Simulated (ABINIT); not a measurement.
# Pt (Fm-3m): electron-phonon coupling, part 5 of 5

Wanted: the coupling constant λ of Pt (Fm-3m) at ambient pressure.

ABINIT 10.8.3; DFT PBEsol, scalar-relativistic, plane waves, PseudoDojo norm-conserving pseudopotentials.

So far, electron-phonon coupling constant: step 10 (electron-phonon sums) 0.490. Also logarithmic mean frequency weighted by the coupling (K): step 10 152. The relaxed cell has a = 3.918 Å (conventional setting).

## (11) Coupling on the Fermi surface

The same sum with Gaussians of 0.14 eV shows how far λ hangs on the way of summing.

Contents of eph.abi:

```
# electron-phonon driver
optdriver 7
eph_task 1
getwfk_filepath "nscfo_WFK"
getddb_filepath "all_DDB"
getdvdb_filepath "all_DVDB"
ddb_ngqpt 4 4 4
eph_intmeth 1
eph_fsmear 0.005
eph_fsewin 0.15
symdynmat 0
dipdip 0
dipquad 0
quadquad 0
ph_ngqpt 12 12 12
ph_nqshift 1
ph_qshift 0.0 0.0 0.0
ph_intmeth 1
ph_smear 3.0 meV
ph_ndivsm 8
ph_nqpath 3
ph_qpath 
    0.0 0.0 0.0
    0.5 0.0 0.5
    0.625 0.25 0.625
prtphdos 0

# basis, mesh and filling
ecut 38.0
ngkpt 24 24 24
nshiftk 1
shiftk 0.0 0.0 0.0
istwfk *1
occopt 7
tsmear 0.01
nband 15
nstep 100
diemac 1000000.0
prtebands 0
prtgsr 0

# cell and atoms
acell 5.235133448 5.235133448 5.235133448
rprim 
    0.0 0.7071067812 0.7071067812
    0.7071067812 0.0 0.7071067812
    0.7071067812 0.7071067812 0.0
ntypat 1
znucl 78
natom 1
typat 1
xred 
    0.0 0.0 0.0
pp_dirpath "./pseudo"
pseudos "Pt.upf"
```

Command:

```
> OMP_NUM_THREADS=1 mpirun -n 8 abinit eph.abi > eph.log
```

eph.abo, the main output file:

```text
[banners, grids, parts of the stress and lines that vanish by symmetry left out]
- input  file    -> eph.abi
- output file    -> eph.abo
- root for input  files -> ephi
- root for output files -> epho

 Symmetries : space group Fm -3 m (#225); Bravais cF (face-center cubic)
================================================================================
 Values of the parameters that define the memory need of the present run
     intxc =       0    ionmov =       0      iscf =       7    lmnmax =       8
     lnmax =       8     mgfft =      30  mpssoang =       4    mqgrid =    3001
     natom =       1  nloc_mem =       1    nspden =       1   nspinor =       1
    nsppol =       1      nsym =      48    n1xccc =    2501    ntypat =       1
    occopt =       7   xclevel =       2
-    mband =          15        mffmem =           1         mkmem =          52
       mpw =        1158          nfft =       27000          nkpt =         413
================================================================================
================================================================================

--------------------------------------------------------------------------------
------------- Echo of variables that govern the present computation ------------
--------------------------------------------------------------------------------
-
- outvars: echo of selected default values
-   iomode0 =  0 , fftalg0 =312 , wfoptalg0 =  0
-
- outvars: echo of global parameters not present in the input file
-  max_nthreads =    1
-
 -outvars: echo values of preprocessed input variables --------
            acell      5.2351334480E+00  5.2351334480E+00  5.2351334480E+00 Bohr
              amu      1.95080000E+02
        ddb_ngqpt        4    4    4
           dipdip           0
          dipquad           0
             ecut      3.80000000E+01 Hartree
       eph_fsewin      1.50000000E-01 Hartree
       eph_fsmear      5.00000000E-03 Hartree
      eph_intmeth           1
-          fftalg         312
           istwfk        1    0    0    0    0    0    0    0    0    0
                         0    0    1    0    0    0    0    0    0    0
                         0    0    0    0    0    0    0    0    0    0
                         0    0    0    0    0    0    0    0    0    0
                         0    0    0    0    0    0    0    0    0    0
                       outvar_i_n : Printing only first  50 k-points.
              ixc     -116133
              kpt      0.00000000E+00  0.00000000E+00  0.00000000E+00
                       4.16666667E-02  0.00000000E+00  0.00000000E+00
                       8.33333333E-02  0.00000000E+00  0.00000000E+00
                       1.25000000E-01  0.00000000E+00  0.00000000E+00
                       [...]
                       outvar_i_n : Printing only first  50 k-points.
         kptrlatt       24    0    0      0   24    0      0    0   24
          kptrlen      1.25643203E+02
P           mkmem          52
            natom           1
            nband          15
            ngfft          30      30      30
             nkpt         413
            nstep         100
             nsym          48
           ntypat           1
              occ      2.000000  2.000000  2.000000  2.000000  2.000000  2.000000
                       2.000000  2.000000  2.000000  0.000000  0.000000  0.000000
                       0.000000  0.000000  0.000000
                       2.000000  2.000000  2.000000  2.000000  2.000000  2.000000
                       [...]
                       prtocc : prtvol=0, do not print more k-points.
           occopt           7
        optdriver           7
       ph_intmeth        1
        ph_ndivsm           8
         ph_ngqpt       12   12   12
        ph_nqpath           3
         ph_smear      1.10247967E-04 Hartree
        prtebands           0
           prtgsr           0
         prtphdos           0
         quadquad           0
            rprim      0.0000000000E+00  7.0710678120E-01  7.0710678120E-01
                       7.0710678120E-01  0.0000000000E+00  7.0710678120E-01
                       7.0710678120E-01  7.0710678120E-01  0.0000000000E+00
          spgroup         225
        symdynmat        0
           symrel      1  0  0   0  1  0   0  0  1      -1  0  0   0 -1  0   0  0 -1
                       0 -1  1   0 -1  0   1 -1  0       0  1 -1   0  1  0  -1  1  0
                      -1  0  0  -1  0  1  -1  1  0       1  0  0   1  0 -1   1 -1  0
                       0  1 -1   1  0 -1   0  0 -1       0 -1  1  -1  0  1   0  0  1
                       [...]
            typat      1
              wtk        0.00007    0.00058    0.00058    0.00058    0.00058    0.00058
                         0.00058    0.00058    0.00058    0.00058    0.00058    0.00058
                         0.00029    0.00043    0.00174    0.00174    0.00174    0.00174
                         0.00174    0.00174    0.00174    0.00174    0.00174    0.00174
                       [...]
                       outvars : Printing only first  50 k-points.
            znucl       78.00000

================================================================================

 chkinp: Checking input parameters for consistency.

================================================================================
== DATASET  1 ==================================================================
-   mpi_nproc: 8, omp_nthreads: 1 (-1 if OMP is not activated)

--- !DatasetInfo
iteration_state: {dtset: 1, }
dimensions: {natom: 1, nkpt: 413, mband: 15, nsppol: 1, nspinor: 1, nspden: 1, mpw: 1158, }
cutoff_energies: {ecut:  38.0, pawecutdg:  -1.0, }
electrons: {nelect:   1.80000000E+01, charge:   0.00000000E+00, occopt:   7.00000000E+00, tsmear:   1.00000000E-02, }
meta: {optdriver: 7, eph_task: 1, }
...

 mkfilename: getwfk from: nscfo_WFK

 mkfilename: getddb from: all_DDB

 mkfilename: getdvdb from: all_DVDB

- Reading GS states from WFK file: nscfo_WFK
- Reading DDB from file: all_DDB
- Reading DVDB from file: all_DVDB

  ==== Info on the Cryst% object ====
 Real(R)+Recip(G) space primitive vectors, cartesian coordinates (Bohr,Bohr^-1):
 R(1)=  0.0000000  3.7017984  3.7017984  G(1)= -0.1350695  0.1350695  0.1350695
 R(2)=  3.7017984  0.0000000  3.7017984  G(2)=  0.1350695 -0.1350695  0.1350695
 R(3)=  3.7017984  3.7017984  0.0000000  G(3)=  0.1350695  0.1350695 -0.1350695
 Unit cell volume ucvol=  1.0145379E+02 bohr^3
 Angles (23,13,12)=  6.00000000E+01  6.00000000E+01  6.00000000E+01 degrees
 Time-reversal symmetry is present
 Reduced atomic positions [iatom, xred, symbol]:
    1)    0.0000000  0.0000000  0.0000000  Pt

 DDB file with 8 blocks has been read.
- Cannot find dielectric tensor and Born effective charges in DDB file: all_DDB
 Values initialized with zeros.
- Cannot find quadrupole tensor in DDB file: all_DDB
 Values initialized with zeros.
       Homogeneous q point set in the B.Z.
 Grid q points  :       64
  1)   0.00000000E+00  0.00000000E+00  0.00000000E+00
  2)   2.50000000E-01  0.00000000E+00  0.00000000E+00
  3)   5.00000000E-01  0.00000000E+00  0.00000000E+00
  4)  -2.50000000E-01  0.00000000E+00  0.00000000E+00
  5)   0.00000000E+00  2.50000000E-01  0.00000000E+00
  6)   2.50000000E-01  2.50000000E-01  0.00000000E+00
  7)   5.00000000E-01  2.50000000E-01  0.00000000E+00
  8)  -2.50000000E-01  2.50000000E-01  0.00000000E+00
  9)   0.00000000E+00  5.00000000E-01  0.00000000E+00
 10)   2.50000000E-01  5.00000000E-01  0.00000000E+00
 11)   5.00000000E-01  5.00000000E-01  0.00000000E+00
 12)  -2.50000000E-01  5.00000000E-01  0.00000000E+00
 13)   0.00000000E+00 -2.50000000E-01  0.00000000E+00
 14)   2.50000000E-01 -2.50000000E-01  0.00000000E+00
[...]
58)   2.50000000E-01  5.00000000E-01 -2.50000000E-01
 59)   5.00000000E-01  5.00000000E-01 -2.50000000E-01
 60)  -2.50000000E-01  5.00000000E-01 -2.50000000E-01
 61)   0.00000000E+00 -2.50000000E-01 -2.50000000E-01
 62)   2.50000000E-01 -2.50000000E-01 -2.50000000E-01
 63)   5.00000000E-01 -2.50000000E-01 -2.50000000E-01
 64)  -2.50000000E-01 -2.50000000E-01 -2.50000000E-01

 The interatomic forces have been obtained

--- Pseudopotential description ------------------------------------------------
- pspini: atom type   1  psp file is ./pseudo/Pt.upf

   4.77716969E+02                                ecore*ucvol(ha*bohr**3)
--------------------------------------------------------------------------------

 Linear tetrahedron method.
 Mesh step:  10.0 (meV) with npts: 13961
 From emin: -90.5 to emax:  49.1 (eV)
 Number of k-points in the IBZ: 413
 Fermi level:   1.63699870E+01 (eV)
 Total electron DOS at Fermi level in states/eV:   2.15546124E+00
 Total number of electrons at eF:   18.0

- Writing electron DOS to file: epho_EDOS

 ==== Fermi surface info ====
 FS integration done with gaussian method and broadening:  0.1 (meV)
 Total number of k-points in the full mesh: 13824
 For spin: 1
    Number of BZ k-points close to the Fermi surface: 13824 [100.0 %]
    Maximum number of bands crossing the Fermi level: 5
    min band: 6
    Max band: 10

 q-point =    0.000000E+00    0.000000E+00    0.000000E+00
 Mode number    Frequency (Ha)  Linewidth (Ha)  Lambda(q,n)
    1        0.000000E+00    0.000000E+00    0.000000E+00
    2        0.000000E+00    0.000000E+00    0.000000E+00
    3        0.000000E+00    0.000000E+00    0.000000E+00

 q-point =    2.500000E-01    0.000000E+00    0.000000E+00
 Mode number    Frequency (Ha)  Linewidth (Ha)  Lambda(q,n)
    1        2.531439E-04    2.465063E-06    2.087624E-01
    2        2.531439E-04    2.465056E-06    2.087619E-01
    3        6.192027E-04    5.154709E-06    7.296217E-02

 q-point =    5.000000E-01    0.000000E+00    0.000000E+00
 Mode number    Frequency (Ha)  Linewidth (Ha)  Lambda(q,n)
    1        4.261074E-04    3.613590E-06    1.080090E-01
    2        4.261074E-04    3.613584E-06    1.080088E-01
    3        8.984375E-04    4.116226E-06    2.767469E-02

 q-point =    2.500000E-01    2.500000E-01    0.000000E+00
 Mode number    Frequency (Ha)  Linewidth (Ha)  Lambda(q,n)
    1        3.670841E-04    2.872679E-06    1.156951E-01
    2        3.670841E-04    2.872679E-06    1.156951E-01
    3        6.368040E-04    6.819739E-06    9.126733E-02

 q-point =    5.000000E-01    2.500000E-01    0.000000E+00
 Mode number    Frequency (Ha)  Linewidth (Ha)  Lambda(q,n)
    1        4.973993E-04    4.166260E-06    9.138927E-02
    2        5.345540E-04    8.747413E-06    1.661329E-01
[...]
q-point =   -2.500000E-01    2.500000E-01    0.000000E+00
 Mode number    Frequency (Ha)  Linewidth (Ha)  Lambda(q,n)
[...]
3        7.676633E-04    6.297066E-06    5.799039E-02

 q-point =    5.000000E-01    5.000000E-01    0.000000E+00
 Mode number    Frequency (Ha)  Linewidth (Ha)  Lambda(q,n)
    1        5.888807E-04    7.146860E-06    1.118458E-01
    2        5.888807E-04    7.146860E-06    1.118458E-01
    3        8.729506E-04    6.857860E-06    4.883920E-02

 q-point =   -2.500000E-01    5.000000E-01    2.500000E-01
 Mode number    Frequency (Ha)  Linewidth (Ha)  Lambda(q,n)
    1        5.119362E-04    9.532434E-06    1.973928E-01
    2        7.087188E-04    5.503533E-06    5.946383E-02
    3        7.087188E-04    5.503553E-06    5.946404E-02

 lambda=   0.3481

== END DATASET(S) ==============================================================
================================================================================

 -outvars: echo values of variables after computation
            acell      5.2351334480E+00  5.2351334480E+00  5.2351334480E+00 Bohr
           etotal      0.0000000000E+00
            fcart      0.0000000000E+00  0.0000000000E+00  0.0000000000E+00
           strten      0.0000000000E+00  0.0000000000E+00  0.0000000000E+00
================================================================================
```

The job ended after 2.5 min (8 MPI ranks of Arm Neoverse V1, shared host).

Numbers from this step:

* electron-phonon coupling constant: 0.3481
* logarithmic mean frequency weighted by the coupling: 143.6 K

Couplings of single modes at the solved wavevectors; frequencies and widths converted from Hartree. Mode couplings:

```tsv
q (fractions)	mode	frequency (cm⁻¹)	lambda	linewidth (GHz)
0.25 0 0	1	55.6	0.2088	16.22
0.25 0 0	2	55.6	0.2088	16.22
0.25 0 0	3	135.9	0.073	33.92
0.5 0 0	1	93.5	0.108	23.78
0.5 0 0	2	93.5	0.108	23.78
0.5 0 0	3	197.2	0.0277	27.08
0.25 0.25 0	1	80.6	0.1157	18.9
0.25 0.25 0	2	80.6	0.1157	18.9
0.25 0.25 0	3	139.8	0.0913	44.87
0.5 0.25 0	1	109.2	0.0914	27.41
0.5 0.25 0	2	117.3	0.1661	57.56
0.5 0.25 0	3	179.2	0.0348	28.13
-0.25 0.25 0	1	78.5	0.2801	43.41
-0.25 0.25 0	2	116.3	0.1379	46.94
-0.25 0.25 0	3	168.5	0.058	41.43
0.5 0.5 0	1	129.2	0.1118	47.02
0.5 0.5 0	2	129.2	0.1118	47.02
0.5 0.5 0	3	191.6	0.0488	45.12
-0.25 0.5 0.25	1	112.4	0.1974	62.72
-0.25 0.5 0.25	2	155.5	0.0595	36.21
-0.25 0.5 0.25	3	155.5	0.0595	36.21
```

ω_log is not in the output file: it is worked out here from the mode couplings with the weights of the stars. The run also writes an interpolated α²F; it is smeared by 3 meV, which distorts soft spectra, and is not used here.

λ sums to 0.35 on the q mesh, where the acoustic modes at Γ count as zero, against 0.49 by tetrahedra; the strongest single coupling, 0.28, is that of mode 1 at q = (-0.25 0.25 0).

## (12) Electron-phonon sums

The same sum with Gaussians of 0.27 eV shows how far λ hangs on the way of summing.

Edit eph.abi of step 11 so:

```diff
@@ -8,3 +8,3 @@
 eph_intmeth 1
-eph_fsmear 0.005
+eph_fsmear 0.01
 eph_fsewin 0.15
```

eph.abo, the main output file:

```text
[banners, grids, parts of the stress and lines that vanish by symmetry left out]
- input  file    -> eph.abi
- output file    -> eph.abo
- root for input  files -> ephi
[...]
Symmetries : space group Fm -3 m (#225); Bravais cF (face-center cubic)
[...]
mpw =        1158          nfft =       27000          nkpt =         413
[...]
== DATASET  1 ==================================================================
[...]
cutoff_energies: {ecut:  38.0, pawecutdg:  -1.0, }
[...]
Total number of k-points in the full mesh: 13824
[...]
lambda=   0.2673
[...]
fcart      0.0000000000E+00  0.0000000000E+00  0.0000000000E+00
           strten      0.0000000000E+00  0.0000000000E+00  0.0000000000E+00
================================================================================

[key lines of the parts left out:]
Fermi level:   1.63699870E+01 (eV)
```

The job ended after 2.6 min (8 MPI ranks).

Read from the output:

```yaml
electron_phonon_coupling_constant: 0.2673
logarithmic_mean_frequency_weighted_by_the_coupling: 144.3 K
```

Couplings of single modes at the solved wavevectors; frequencies and widths converted from Hartree. Mode couplings:

```tsv
q (fractions)	mode	frequency (cm⁻¹)	lambda	linewidth (GHz)
0.25 0 0	1	55.6	0.1596	12.4
0.25 0 0	2	55.6	0.1596	12.4
0.25 0 0	3	135.9	0.0524	24.34
0.5 0 0	1	93.5	0.0698	15.37
0.5 0 0	2	93.5	0.0698	15.37
0.5 0 0	3	197.2	0.0181	17.72
0.25 0.25 0	1	80.6	0.0976	15.94
0.25 0.25 0	2	80.6	0.0976	15.94
0.25 0.25 0	3	139.8	0.0676	33.25
0.5 0.25 0	1	109.2	0.0764	22.93
0.5 0.25 0	2	117.3	0.1347	46.67
0.5 0.25 0	3	179.2	0.0289	23.34
-0.25 0.25 0	1	78.5	0.1956	30.32
-0.25 0.25 0	2	116.3	0.0938	31.94
-0.25 0.25 0	3	168.5	0.0388	27.74
0.5 0.5 0	1	129.2	0.0792	33.32
0.5 0.5 0	2	129.2	0.0792	33.32
0.5 0.5 0	3	191.6	0.0347	32.03
-0.25 0.5 0.25	1	112.4	0.1655	52.59
-0.25 0.5 0.25	2	155.5	0.0545	33.18
-0.25 0.5 0.25	3	155.5	0.0545	33.18
```

ω_log is not in the output file: it is worked out here from the mode couplings with the weights of the stars. The run also writes an interpolated α²F; it is smeared by 3 meV, which distorts soft spectra, and is not used here.

λ sums to 0.27 on the q mesh, where the acoustic modes at Γ count as zero, against 0.49 by tetrahedra; the strongest single coupling, 0.20, is that of mode 1 at q = (-0.25 0.25 0).

## (13) The ways of summing compared

On a dense enough mesh, tetrahedra and narrow Gaussians give the same coupling.

λ by way of summing:

```tsv
Fermi-surface sums	lambda (q mesh)	ω_log (K)	CPU time (s)
tetrahedra	0.4896	151.9	741
Gaussian 0.005 Ha	0.3481	143.6	1219
Gaussian 0.01 Ha	0.2673	144.3	1230
```

An estimate of Tc was made after this but is left out: it hangs exponentially on λ, which these sums or this cell don't settle.

On the q mesh λ spans 0.27 to 0.49, so the value hangs on the way of summing and is not settled.

## (14) Summary of results

```yaml
space_group_after_relaxation: Fm-3m
volume_per_atom: 15.0 Å³
q_mesh: 4×4×4
lowest_mode_on_the_q_mesh_acoustic_ones_at_the_zone_centre_apart: 55.5 cm⁻¹
zero_point_energy_per_atom: 22.6 meV
heat_capacity_at_300_k: 24.2 J/(mol atoms K)
vibrational_entropy_at_300_k: 40.5 J/(mol atoms K)
electron_phonon_coupling_constant: 0.490
logarithmic_mean_frequency_weighted_by_the_coupling: 151.9 K
density_of_states_at_the_fermi_level: 2.16 states/eV/cell
imaginary_modes_on_the_q_mesh: none
```

What this shows: These meshes don't fix the electron-phonon coupling of Pt (Fm-3m): λ on the q mesh runs from 0.27 to 0.49 with the way of summing, weak coupling throughout. Pt (Fm-3m) is dynamically stable on the 4×4×4 mesh; its spectrum reaches 197 cm⁻¹. The base run prints -0.81 GPa, mostly the error of a finite basis; the relaxation, with a smoothed and higher cutoff, had brought the cell to rest. These are harmonic frequencies at zero temperature: anharmonic shifts and linewidths and thermal expansion are left out. Spin-orbit coupling is left out, which can matter for the heavy elements here. In a metal the frequencies hang on the k mesh and the smearing, most of all near Kohn anomalies.

[Host names and launcher messages were left out of these logs when they were recorded.]

[Logs are printed without paths, hosts, clocks, repeated set-up lines and the standing remarks that a program may print on its own settings, such as how far it seeks lower states.]

[Hosts, paths, dates, database ids (printed as entryN), source tags and the programs' standing remarks are cut or masked in the printed files.]
